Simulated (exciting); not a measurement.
# Electron–core-hole interaction in the I L₃ spectrum of KI

Wanted: the near-edge spectrum and the bound core excitons at the I L₃ edge of KI.

Main program and level: exciting sodium; X-ray absorption, core-level Bethe-Salpeter equation, exchange and statically screened direct term, Tamm-Dancoff, all-electron LAPW+lo LDA.

**1. The starting structure**

The structure is cubic, space group Pm-3m (No. 221). Conventional cell: a = 4.291 Å, b = 4.291 Å, c = 4.291 Å, α = 90.00°, β = 90.00°, γ = 90.00°. Nearest to I lie 8 K at 3.72 Å. K has 8 I at 3.72 Å nearest. Farther neighbours and most contacts between anions are not listed.

Coordinates:

```cif
data_structure
_symmetry_space_group_name_H-M 'Pm-3m'
_symmetry_Int_Tables_number 221
_cell_length_a 4.2912
_cell_length_b 4.2912
_cell_length_c 4.2912
_cell_angle_alpha 90.000
_cell_angle_beta 90.000
_cell_angle_gamma 90.000
_cell_volume 79.02
loop_
_atom_site_label
_atom_site_type_symbol
_atom_site_symmetry_multiplicity
_atom_site_Wyckoff_symbol
_atom_site_fract_x
_atom_site_fract_y
_atom_site_fract_z
_atom_site_occupancy
I1 I 1 b 0.50000 0.50000 0.50000 1
K1 K 1 a 0.00000 0.00000 0.00000 1
```

Differences between curves are given as r.m.s. difference over r.m.s. height.

**2. The self-consistent potential**

The species files are the program's own, with muffin-tin radii set in the input.

Input file input.xml:

```
<input>
  <title>KI</title>
  <structure speciespath="." autormt="false" epslat="1.0e-5">
    <crystal>
      <basevect>8.1091864328 0.0000000000 0.0000000000</basevect>
      <basevect>0.0000000000 8.1091864328 0.0000000000</basevect>
      <basevect>0.0000000000 0.0000000000 8.1091864328</basevect>
    </crystal>
    <species speciesfile="I.xml" rmt="2.300">
      <atom coord="0.5000000000 0.5000000000 0.5000000000"/>
    </species>
    <species speciesfile="K.xml" rmt="2.464">
      <atom coord="0.0000000000 0.0000000000 0.0000000000"/>
    </species>
  </structure>
  <groundstate do="fromscratch" xctype="LDA_PW" ngridk="3 3 3" rgkmax="7" gmaxvr="14" nempty="8" swidth="0.001" maxscl="100" epsengy="1e-5"/>
</input>
```

The run is started by

```sh
$ OMP_NUM_THREADS=1 mpirun -n 4 exciting
```

Numbers of over 12 decimals in the logs are rounded to 6 here.

The program printed:

```text
EXCITING SODIUM started
********************************************************************************
* Ground-state run starting from atomic densities                              *
********************************************************************************
+ Starting initialization                                                      +
[... lattice and species ...]
 Spin treatment                             :    spin-unpolarised
 Number of Bravais lattice symmetries       :      48
[...]
+ Self-consistent loop stopped                                                 +
 STATE.OUT is written
********************************************************************************
* Groundstate module stopped                                                   *
********************************************************************************
 Total time spent (seconds)                 :        19.55
- CAUTION! Warnings have been written in file WARNING.OUT !                    -
| EXCITING SODIUM stopped                                                      =
[key lines of the parts left out:]
Total energy                               :     -7713.99995288
Fermi energy                               :         0.09532562
```

Elapsed: 21 s, on 4 MPI ranks of Intel Xeon at 2.70GHz, shared host.

The warnings file holds hints only, no warning.

The mesh shows a gap of 3.11 eV. Core levels (Dirac, from the valence top):

| atom | level | energy (eV) |
| --- | --- | --- |
| I | 2s1/2 | -5079.1 |
| I | 2p1/2 | -4767.4 |
| I | 2p3/2 | -4469.0 |
| I | 3s1/2 | -1018.9 |
| I | 3p1/2 | -889.8 |
| I | 3p3/2 | -833.7 |
| I | 3d3/2 | -605.4 |
| I | 3d5/2 | -593.5 |
| I | 4s1/2 | -172.7 |
| I | 4p1/2 | -127.6 |
| I | 4p3/2 | -116.6 |

**3. A richer basis for the empty states**

Each species file gets more local orbitals, built from u and its energy derivative at 0.15 Ha and u at 0.9 Ha.

input.xml is that of step 2.

Input file SPECIES.xml, added lines:

```
<lo l="L">  <!-- L = 0, 1, 2 -->
  <wf matchingOrder="0" trialEnergy="0.1500" searchE="false"/>
  <wf matchingOrder="1" trialEnergy="0.1500" searchE="false"/>
  <wf matchingOrder="0" trialEnergy="0.9000" searchE="false"/>
</lo>
```

The run is started by

```sh
$ OMP_NUM_THREADS=1 mpirun -n 4 exciting
```

The program printed:

```text
EXCITING SODIUM started
********************************************************************************
* Ground-state run starting from atomic densities                              *
********************************************************************************
+ Starting initialization                                                      +
[... lattice and species ...]
 Spin treatment                             :    spin-unpolarised
 Number of Bravais lattice symmetries       :      48
[...]
+ Self-consistent loop stopped                                                 +
 STATE.OUT is written
********************************************************************************
* Groundstate module stopped                                                   *
********************************************************************************
 Total time spent (seconds)                 :        20.49
- CAUTION! Warnings have been written in file WARNING.OUT !                    -
| EXCITING SODIUM stopped                                                      =
[key lines of the parts left out:]
Total energy                               :     -7714.00022059
Fermi energy                               :         0.09542331
```

Elapsed: 22 s, on 4 MPI ranks.

Against the first ground state the total energy moves by -4 meV an atom and the gap by 0.00 eV.

**4. Screening, kernels and BSE for I atom 1**

The absorber has 8 K at 3.72 Å (cubic, site symmetry m-3m).

input.xml, as its differences from that of step 3:

```diff
@@ -15,3 +15,19 @@
   </structure>
-  <groundstate do="fromscratch" xctype="LDA_PW" ngridk="3 3 3" rgkmax="7" gmaxvr="14" nempty="8" swidth="0.001" maxscl="100" epsengy="1e-5"/>
+  <groundstate do="skip" xctype="LDA_PW" ngridk="3 3 3" rgkmax="7" gmaxvr="14" nempty="8" swidth="0.001" maxscl="100" epsengy="1e-5"/>
+  <xs xstype="BSE" ngridk="3 3 3" ngridq="3 3 3" vkloff="0.097 0.273 0.493" rgkmax="7" nempty="37" gqmax="3" lmaxapwwf="5" lmaxemat="3" broad="0.05659" tevout="true">
+    <energywindow intv="163.906 165.523" points="439"/>
+    <screening screentype="full" nempty="60"/>
+    <BSE xas="true" xasspecies="1" xasatom="1" xasedge="L3" bsetype="singlet" nstlxas="1 33"/>
+    <qpointset>
+      <qpoint>0 0 0</qpoint>
+    </qpointset>
+    <plan>
+      <doonly task="xsgeneigvec"/>
+      <doonly task="writepmatxs"/>
+      <doonly task="scrgeneigvec"/>
+      <doonly task="scrwritepmat"/>
+      <doonly task="screen"/>
+      <doonly task="scrcoulint"/>
+    </plan>
+  </xs>
 </input>
```

Input file input.xml for the exchange start (cutoff and plan only):

```
  gqmax="2"
  <plan>
    <doonly task="exccoulint"/>
  </plan>
```

Input file input.xml for the last start (plan only):

```
  <plan>
    <doonly task="bse"/>
  </plan>
```

The run is started by

```sh
$ OMP_NUM_THREADS=1 mpirun -n 4 exciting
$ OMP_NUM_THREADS=1 mpirun -n 4 exciting
$ OMP_NUM_THREADS=4 exciting
```

The program printed:

```text
| EXCITING SODIUM started for task xsgeneigvec ( 301)                          =
One-shot GS runs for BSE calculations
One-shot GS runs for k+qmt/2 grids
Info(xsgeneigvec): Generating eigenvectors for Q-point      1
Info(xsgeneigvec): Generation of eigenvectors finished
| EXCITING SODIUM started for task writepmatxs ( 320)                          =
Info(writepmatxs): Momentum matrix elements finished
| EXCITING SODIUM started for task scrgeneigvec ( 401)                         =
One-shot GS runs for BSE calculations
One-shot GS runs for k+qmt/2 grids
[...]
Info(setup_bse_block): Setting up RR part of hamiltonian
Info(setup_bse_block): Singlet spin state
Info(bse): Diagonalizing RR Hamiltonian (TDA)
Info(bse): Invoking Lapack routine ZHEEVR
      3564 eigen solutions found in the interval:
         i1=       1 i2=    3564
Info(bse): Writing excition energies and oscillator strengths to text file.
Info(makespectrum_dist): Making spectrum using formula for coupling with time reversed AR basis.
Info(makespectrum_dist): Using formalism for vanishing momentum transfer.
Info(writederived): Writing quantities derived from the macroscopic dielectric function.
Info(bselauncher): Spectrum finished for iqmt=  1
Info(bselauncher): All done for BSE type singlet
```

Wall time 11 min (4 MPI ranks).

Wall time by task: xsgeneigvec 4.4 s, writepmatxs 6.2 s, scrgeneigvec 3.4 s, scrwritepmat 3.9 s, screen 23 s, scrcoulint 75 s, exccoulint 7.8 min, bse 64 s.

The I L₃ spectrum of I atom 1 (energy from the Kohn–Sham onset, core level to the lowest empty state found on the meshes used, 4472.10 eV; the ground-state mesh sets it, and the shifted mesh has its lowest transition 0.79 eV above it; Im ε scaled to the maximum of the singlet run; cut below the end of the band set):

| E (eV) | Im ε |
| --- | --- |
| -11.5 | 0.03 |
| -11.0 | 0.03 |
| -10.5 | 0.03 |
| -10.0 | 0.03 |
| -9.5 | 0.04 |
| -9.0 | 0.04 |
| -8.5 | 0.04 |
| -8.0 | 0.05 |
| -7.5 | 0.05 |
| -7.0 | 0.05 |
| -6.5 | 0.06 |
| -6.0 | 0.07 |
| -5.5 | 0.07 |
| -5.0 | 0.08 |
| -4.5 | 0.10 |
| -4.0 | 0.11 |
| -3.5 | 0.13 |
| -3.0 | 0.16 |
| -2.5 | 0.19 |
| -2.0 | 0.24 |
| -1.5 | 0.31 |
| -1.0 | 0.40 |
| -0.5 | 0.51 |
| 0.0 | 0.60 |
| 0.5 | 0.67 |
| 1.0 | 0.69 |
| 1.5 | 0.70 |
| 2.0 | 0.69 |
| 2.5 | 0.69 |
| 3.0 | 0.70 |
| 3.5 | 0.71 |
| 4.0 | 0.72 |
| 4.5 | 0.74 |
| 5.0 | 0.77 |
| 5.5 | 0.79 |
| 6.0 | 0.80 |
| 6.5 | 0.80 |
| 7.0 | 0.81 |
| 7.5 | 0.84 |
| 8.0 | 0.90 |
| 8.5 | 0.96 |
| 9.0 | 0.99 |
| 9.5 | 1.00 |
| 10.0 | 0.98 |
| 10.5 | 0.94 |
| 11.0 | 0.89 |
| 11.5 | 0.84 |
| 12.0 | 0.79 |
| 12.5 | 0.76 |
| 13.0 | 0.73 |
| 13.5 | 0.71 |
| 14.0 | 0.70 |
| 14.5 | 0.68 |
| 15.0 | 0.66 |
| 15.5 | 0.64 |
| 16.0 | 0.63 |
| 16.5 | 0.62 |
| 17.0 | 0.62 |
| 17.5 | 0.61 |
| 18.0 | 0.59 |
| 18.5 | 0.57 |
| 19.0 | 0.55 |
| 19.5 | 0.53 |
| 20.0 | 0.51 |

Maxima (height): 9.4 eV (1.00).

The Hamiltonian has 3564 rows. The lowest groups of eigenvalues and the brightest ones, on the scale above (the program counts from the shifted mesh's onset, 0.79 eV higher). Core spinors bring spin-forbidden partners, so dark means forbidden by spin or by symmetry, and the shifted mesh splits states that symmetry would keep together:

| energy (eV) | states within 10 meV | relative strength |
| --- | --- | --- |
| -0.613 | 4 | 0.42 |
| -0.265 | 4 | 0.47 |
| -0.082 | 4 | 0.65 |
| -0.001 | 4 | 0.056 |
| 0.018 | 4 | 0.84 |
| 0.299 | 4 | 0.23 |
| 0.496 | 4 | 0.59 |
| 0.876 | 8 | 0.88 |
| 8.436 | 4 | 1.00 |
| 8.508 | 8 | 0.59 |
| 9.274 | 4 | 0.86 |

**5. Independent particles**

input.xml, as its differences from that of step 4:

```diff
@@ -19,3 +19,3 @@
     <screening screentype="full" nempty="60"/>
-    <BSE xas="true" xasspecies="1" xasatom="1" xasedge="L3" bsetype="singlet" nstlxas="1 33"/>
+    <BSE xas="true" xasspecies="1" xasatom="1" xasedge="L3" bsetype="IP" nstlxas="1 33"/>
     <qpointset>
@@ -24,8 +24,3 @@
     <plan>
-      <doonly task="xsgeneigvec"/>
-      <doonly task="writepmatxs"/>
-      <doonly task="scrgeneigvec"/>
-      <doonly task="scrwritepmat"/>
-      <doonly task="screen"/>
-      <doonly task="scrcoulint"/>
+      <doonly task="bse"/>
     </plan>
```

The run is started by

```sh
$ OMP_NUM_THREADS=4 exciting
```

The program printed:

```text
| EXCITING SODIUM started for task bse ( 445)                                  =
Info(bselauncher): Init time:    0.927223
Info(bselauncher): Setting up and diagonalizing BSE Hamiltonian.
Info(bselauncher): Using momentum transfer vectors from list :   1 to  1
Info(bselauncher): Distributing qmt-points over   1 processes.
Info(bselauncher): BSE type: IP
Info(bselauncher): Momentum transfer list index: iqmt=  1
Info(bselauncher): Momentum transfer: vqmtl=   0.000   0.000   0.000
Info(bse): Inspecting occupations...
Info(setranges_modxs): Number of non-reduced k-points:       27
[...]
highest unoccupied state:  46
  Opening gap with a scissor of:      0.000/H      0.000/eV
Info(select_transitions): Number of participating transitions:    3564
Info(bse): Selecting transitions...
Info(bse):bsegap (eV):  4472.896063
Info(bse): IP requested, nothing much to do
Info(bse): Writing excition energies and oscillator strengths to text file.
Info(makespectrum_dist): Making spectrum using formula for coupling with time reversed AR basis.
Info(makespectrum_dist): Using formalism for vanishing momentum transfer.
Info(writederived): Writing quantities derived from the macroscopic dielectric function.
Info(bselauncher): Spectrum finished for iqmt=  1
Info(bselauncher): All done for BSE type IP
```

It took 3 s on 4 threads.

Maxima (height): 12.4 eV (1.01). Against the singlet run the r.m.s. difference is 39 %. Moving the earlier curve by +4.3 eV leaves 15 %. The highest maximum lies at 12.4 eV (1.01), against 9.4 eV (1.00).

**6. Exchange alone**

input.xml, as its differences from that of step 5:

```diff
@@ -19,3 +19,3 @@
     <screening screentype="full" nempty="60"/>
-    <BSE xas="true" xasspecies="1" xasatom="1" xasedge="L3" bsetype="IP" nstlxas="1 33"/>
+    <BSE xas="true" xasspecies="1" xasatom="1" xasedge="L3" bsetype="RPA" nstlxas="1 33"/>
     <qpointset>
```

The run is started by

```sh
$ OMP_NUM_THREADS=4 exciting
```

The program printed:

```text
| EXCITING SODIUM started for task bse ( 445)                                  =
Info(bselauncher): Init time:    0.877395
Info(bselauncher): Setting up and diagonalizing BSE Hamiltonian.
Info(bselauncher): Using momentum transfer vectors from list :   1 to  1
Info(bselauncher): Distributing qmt-points over   1 processes.
Info(bselauncher): BSE type: RPA
Info(bselauncher): Momentum transfer list index: iqmt=  1
Info(bselauncher): Momentum transfer: vqmtl=   0.000   0.000   0.000
Info(bse): Inspecting occupations...
Info(setranges_modxs): Number of non-reduced k-points:       27
[...]
Info(setup_bse_block): Setting up RR part of hamiltonian
Info(setup_bse_block): Using RPA approximation
Info(bse): Diagonalizing RR Hamiltonian (TDA)
Info(bse): Invoking Lapack routine ZHEEVR
      3564 eigen solutions found in the interval:
         i1=       1 i2=    3564
Info(bse): Writing excition energies and oscillator strengths to text file.
Info(makespectrum_dist): Making spectrum using formula for coupling with time reversed AR basis.
Info(makespectrum_dist): Using formalism for vanishing momentum transfer.
Info(writederived): Writing quantities derived from the macroscopic dielectric function.
Info(bselauncher): Spectrum finished for iqmt=  1
Info(bselauncher): All done for BSE type RPA
```

The job ended after 51 s (4 threads).

Maxima (height): 12.4 eV (1.01). The spectrum is that of the independent-particle run within 1 %.

**7. Coarser mesh**

Changed against the first singlet run: k mesh from 3×3×3 to 2×2×2.

input.xml, as its differences from that of step 6:

```diff
@@ -16,6 +16,6 @@
   <groundstate do="skip" xctype="LDA_PW" ngridk="3 3 3" rgkmax="7" gmaxvr="14" nempty="8" swidth="0.001" maxscl="100" epsengy="1e-5"/>
-  <xs xstype="BSE" ngridk="3 3 3" ngridq="3 3 3" vkloff="0.097 0.273 0.493" rgkmax="7" nempty="37" gqmax="3" lmaxapwwf="5" lmaxemat="3" broad="0.05659" tevout="true">
+  <xs xstype="BSE" ngridk="2 2 2" ngridq="2 2 2" vkloff="0.097 0.273 0.493" rgkmax="7" nempty="37" gqmax="3" lmaxapwwf="5" lmaxemat="3" broad="0.05659" tevout="true">
     <energywindow intv="163.906 165.523" points="439"/>
     <screening screentype="full" nempty="60"/>
-    <BSE xas="true" xasspecies="1" xasatom="1" xasedge="L3" bsetype="RPA" nstlxas="1 33"/>
+    <BSE xas="true" xasspecies="1" xasatom="1" xasedge="L3" bsetype="singlet" nstlxas="1 33"/>
     <qpointset>
@@ -24,3 +24,8 @@
     <plan>
-      <doonly task="bse"/>
+      <doonly task="xsgeneigvec"/>
+      <doonly task="writepmatxs"/>
+      <doonly task="scrgeneigvec"/>
+      <doonly task="scrwritepmat"/>
+      <doonly task="screen"/>
+      <doonly task="scrcoulint"/>
     </plan>
```

Input file input.xml for the exchange start (cutoff and plan only):

```
  gqmax="2"
  <plan>
    <doonly task="exccoulint"/>
  </plan>
```

Input file input.xml for the last start (plan only):

```
  <plan>
    <doonly task="bse"/>
  </plan>
```

The run is started by

```sh
$ OMP_NUM_THREADS=1 mpirun -n 4 exciting
$ OMP_NUM_THREADS=1 mpirun -n 4 exciting
$ OMP_NUM_THREADS=4 exciting
```

The program printed:

```text
| EXCITING SODIUM started for task xsgeneigvec ( 301)                          =
One-shot GS runs for BSE calculations
One-shot GS runs for k+qmt/2 grids
Info(xsgeneigvec): Generating eigenvectors for Q-point      1
Info(xsgeneigvec): Generation of eigenvectors finished
| EXCITING SODIUM started for task writepmatxs ( 320)                          =
Info(writepmatxs): Momentum matrix elements finished
| EXCITING SODIUM started for task scrgeneigvec ( 401)                         =
One-shot GS runs for BSE calculations
One-shot GS runs for k+qmt/2 grids
[...]
Info(setup_bse_block): Setting up RR part of hamiltonian
Info(setup_bse_block): Singlet spin state
Info(bse): Diagonalizing RR Hamiltonian (TDA)
Info(bse): Invoking Lapack routine ZHEEVR
      1056 eigen solutions found in the interval:
         i1=       1 i2=    1056
Info(bse): Writing excition energies and oscillator strengths to text file.
Info(makespectrum_dist): Making spectrum using formula for coupling with time reversed AR basis.
Info(makespectrum_dist): Using formalism for vanishing momentum transfer.
Info(writederived): Writing quantities derived from the macroscopic dielectric function.
Info(bselauncher): Spectrum finished for iqmt=  1
Info(bselauncher): All done for BSE type singlet
```

It took 3 min on 4 MPI ranks.

Wall time by task: xsgeneigvec 4.2 s, writepmatxs 4.3 s, scrgeneigvec 2.3 s, scrwritepmat 3.6 s, screen 8.1 s, scrcoulint 12 s, exccoulint 2.2 min, bse 2.4 s.

These settings are cheaper. Against the singlet run the r.m.s. difference is 5 %. The first bright state moves from -0.61 to -0.66 eV. The lowest bare transition of this run lies at 1.43 eV, against 0.79. A coarse mesh samples few band energies, and it inflates the long-range part of the attraction.

| E (eV) | first run | this run |
| --- | --- | --- |
| -11.0 | 0.03 | 0.03 |
| -10.0 | 0.03 | 0.03 |
| -9.0 | 0.04 | 0.04 |
| -8.0 | 0.05 | 0.05 |
| -7.0 | 0.05 | 0.06 |
| -6.0 | 0.07 | 0.07 |
| -5.0 | 0.08 | 0.09 |
| -4.0 | 0.11 | 0.11 |
| -3.0 | 0.16 | 0.16 |
| -2.0 | 0.24 | 0.25 |
| -1.0 | 0.40 | 0.42 |
| 0.0 | 0.60 | 0.61 |
| 1.0 | 0.69 | 0.68 |
| 2.0 | 0.69 | 0.70 |
| 3.0 | 0.70 | 0.72 |
| 4.0 | 0.72 | 0.75 |
| 5.0 | 0.77 | 0.78 |
| 6.0 | 0.80 | 0.78 |
| 7.0 | 0.81 | 0.81 |
| 8.0 | 0.90 | 0.89 |
| 9.0 | 0.99 | 0.97 |
| 10.0 | 0.98 | 0.97 |
| 11.0 | 0.89 | 0.89 |
| 12.0 | 0.79 | 0.79 |
| 13.0 | 0.73 | 0.73 |
| 14.0 | 0.70 | 0.76 |
| 15.0 | 0.66 | 0.75 |
| 16.0 | 0.63 | 0.66 |
| 17.0 | 0.62 | 0.59 |
| 18.0 | 0.59 | 0.54 |
| 19.0 | 0.55 | 0.50 |
| 20.0 | 0.51 | 0.50 |

**8. The levels of theory side by side**

| level | curve passes 0.15 (eV) | highest maximum (eV) | its height |
| --- | --- | --- | --- |
| IP | 0.1 | 12.4 | 1.01 |
| RPA | 0.1 | 12.4 | 1.01 |
| singlet | -3.1 | 9.4 | 1.00 |

| E (eV) | IP | RPA | singlet |
| --- | --- | --- | --- |
| -11.0 | 0.02 | 0.02 | 0.03 |
| -10.0 | 0.02 | 0.02 | 0.03 |
| -9.0 | 0.02 | 0.02 | 0.04 |
| -8.0 | 0.03 | 0.03 | 0.05 |
| -7.0 | 0.03 | 0.03 | 0.05 |
| -6.0 | 0.03 | 0.03 | 0.07 |
| -5.0 | 0.04 | 0.04 | 0.08 |
| -4.0 | 0.05 | 0.05 | 0.11 |
| -3.0 | 0.06 | 0.06 | 0.16 |
| -2.0 | 0.07 | 0.07 | 0.24 |
| -1.0 | 0.10 | 0.10 | 0.40 |
| 0.0 | 0.14 | 0.14 | 0.60 |
| 1.0 | 0.22 | 0.22 | 0.69 |
| 2.0 | 0.32 | 0.32 | 0.69 |
| 3.0 | 0.40 | 0.40 | 0.70 |
| 4.0 | 0.45 | 0.45 | 0.72 |
| 5.0 | 0.49 | 0.49 | 0.77 |
| 6.0 | 0.54 | 0.54 | 0.80 |
| 7.0 | 0.61 | 0.61 | 0.81 |
| 8.0 | 0.64 | 0.64 | 0.90 |
| 9.0 | 0.69 | 0.69 | 0.99 |
| 10.0 | 0.81 | 0.81 | 0.98 |
| 11.0 | 0.93 | 0.93 | 0.89 |
| 12.0 | 1.01 | 1.01 | 0.79 |
| 13.0 | 0.99 | 0.99 | 0.73 |
| 14.0 | 0.92 | 0.92 | 0.70 |
| 15.0 | 0.89 | 0.89 | 0.66 |
| 16.0 | 0.86 | 0.86 | 0.63 |
| 17.0 | 0.84 | 0.84 | 0.62 |
| 18.0 | 0.82 | 0.82 | 0.59 |
| 19.0 | 0.82 | 0.82 | 0.55 |
| 20.0 | 0.79 | 0.79 | 0.51 |

**9. What came out**

```yaml
absorber_and_edge: I L₃, atom 1
surroundings: 8 K at 3.72 Å (cubic, site symmetry m-3m)
first_bright_state: -0.61 eV from the Kohn–Sham onset, on this mesh
highest_maximum: 9.4 eV
cost_of_the_bse_run: 11 min on 4 MPI ranks of Intel Xeon at 2.70GHz, shared host; the last task ran on as many threads
```

In words: Is a core exciton bound? Yes on this mesh: the first bright state (over 5 % of the brightest) lies at -0.61 eV from the Kohn–Sham onset and at -1.41 eV from the lowest bare transition of its own mesh. Exchange alone changes the independent-particle spectrum by 0.0 % r.m.s. With 27 k points the binding energies are rough, and fine structure above the first lines is partly noise of the mesh. The kernel cutoff is low for a compact core orbital, so the effect of exchange is a lower bound. The zero comes from the unshifted 3×3×3 ground-state mesh; it is exact only where the band minimum lies on that mesh. The conduction states carry no spin here, so the exchange coupling to the spinor core hole is only partly held. This core level is treated alone, with no coupling to its spin–orbit partner. The Kohn–Sham onset, 4472 eV, is no photon energy (tabulated edge of the element: 4557 eV): the scale needs a rigid shift. Bands and screening come from semilocal DFT, whose small gap overscreens. Vibrations and energy-dependent lifetimes are left out. The structure is a Materials Project entry, computed there, and may be a hypothetical form.

[Banner, clock and machine lines of the logs are left out without a mark of their own.]

[Logs are printed without paths, hosts, clocks, repeated set-up lines and the standing remarks that a program may print on its own settings, such as how far it seeks lower states.]

[Hosts, paths, dates, database ids (printed as entryN), source tags and the programs' standing remarks are cut or masked in the printed files.]
